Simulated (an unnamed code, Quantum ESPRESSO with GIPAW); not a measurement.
# Working through the 1H shielding tensor of C2H3N

A GIPAW calculation (PBEsol, plane-wave PAW, Quantum ESPRESSO with GIPAW in a patched development version; no macroscopic shape term) gives this shielding tensor, in ppm and Cartesian axes, for one H site of C2H3N (atom 17; bound to C; site symmetry 1):

```
     20.971       -2.805       -2.533
     -2.362       22.435        6.126
     -3.157        4.298       21.499
```

The cell is the P2_1/c form of a database entry, atoms relaxed, static and at 0 K.

To turn shieldings into shifts, lines fitted to measured solids are used. 1H: δ = (29.71 − σ) / 1.204, zero at TMS, fitted to 11 measured values, from Ca(BH4)2, Ca(OH)2, CsH2PO4, LiBH4, LiH, MgH2, NaH, NaOH and NH4H2PO4, with a scatter of 0.61 ppm r.m.s., with σ taken with the shape term of a sphere (6.2 ppm here). Kinds of site that fitted badly were split off after the misses were seen, so the scatter is that of the points kept.

**Task.** Find the isotropic shielding, the principal values, span and skew, and the reduced anisotropy and asymmetry, and turn them into shifts.

1. The isotropic value is a third of the trace: (20.971 + 22.435 + 21.499) / 3 = 21.64 ppm.

2. Line positions depend to first order on the symmetric part alone, (σ + σᵀ)/2. The antisymmetric part, at most 0.91 ppm here, drops out. Less the isotropic value, the symmetric part is

```
     -0.664       -2.584       -2.845
     -2.584        0.800        5.212
     -2.845        5.212       -0.136
```

3. For this traceless matrix D, let p = tr(D²)/6 = 14.16 and q = det(D)/2 = 44.58. With φ = arccos(q / p^(3/2)) / 3 = 11.07°, the eigenvalues are 2√p cos(φ + 120°·m): 7.39, -2.44 and -4.94. So σ11 = 16.69, σ22 = 19.19 and σ33 = 29.02 ppm.

4. Span Ω = σ33 − σ11 = 12.33 ppm. Skew κ = 3(σ_iso − σ22)/Ω = 0.59.

5. In the Haeberlen order, zz is the value farthest from σ_iso (29.02), yy the nearest (19.19). The reduced anisotropy is σ_zz − σ_iso = 7.39 ppm and η = (σ_yy − σ_xx)/(σ_zz − σ_iso) = 0.34.

6. On the shift scale δ = (29.71 − σ − 6.22) / 1.204: δ_iso = 1.54 ppm, δ11 = 5.65, δ22 = 3.57, δ33 = -4.59 ppm. From the shielding alone, a static powder pattern of a rigid site has its edges at δ11 and δ33 and its peak at δ22; dipolar couplings among these abundant spins would blur it. The line's scatter, 0.61 ppm, is the least error to expect on δ_iso. The slope was fitted to isotropic values, so its use on principal values is an assumption. The sphere's term is a rough estimate taken as isotropic; its anisotropy can move the principal values by a few ppm, most in hexagonal and trigonal cells, where this build's susceptibility is unreliable.

Measured cost of this study's runs, whether or not they are used above (PBEsol, H3C2N, 24 atoms, k-mesh 4×2×2, cutoff 55 Ry), all on 4 MPI ranks of Arm Neoverse V1, shared host:

| program | run | wall time |
| --- | --- | --- |
| Quantum ESPRESSO's pw.x | SCF | 58 s |
| Quantum ESPRESSO's gipaw.x | NMR shieldings | 9.7 min |

Each time is that of one step. Some steps read the files of earlier runs, which need not all be listed here.

[Banner, clock, file and message-heading lines were taken out of the pw.x and gipaw.x logs.]

[Logs are printed without paths, hosts, clocks, repeated set-up lines and the standing remarks that a program may print on its own settings, such as how far it seeks lower states.]

[Hosts, paths, dates, database ids (printed as entryN), source tags and the programs' standing remarks are cut or masked in the printed files.]

[This study's Quantum ESPRESSO runs used a patched development version (8.0dev).]
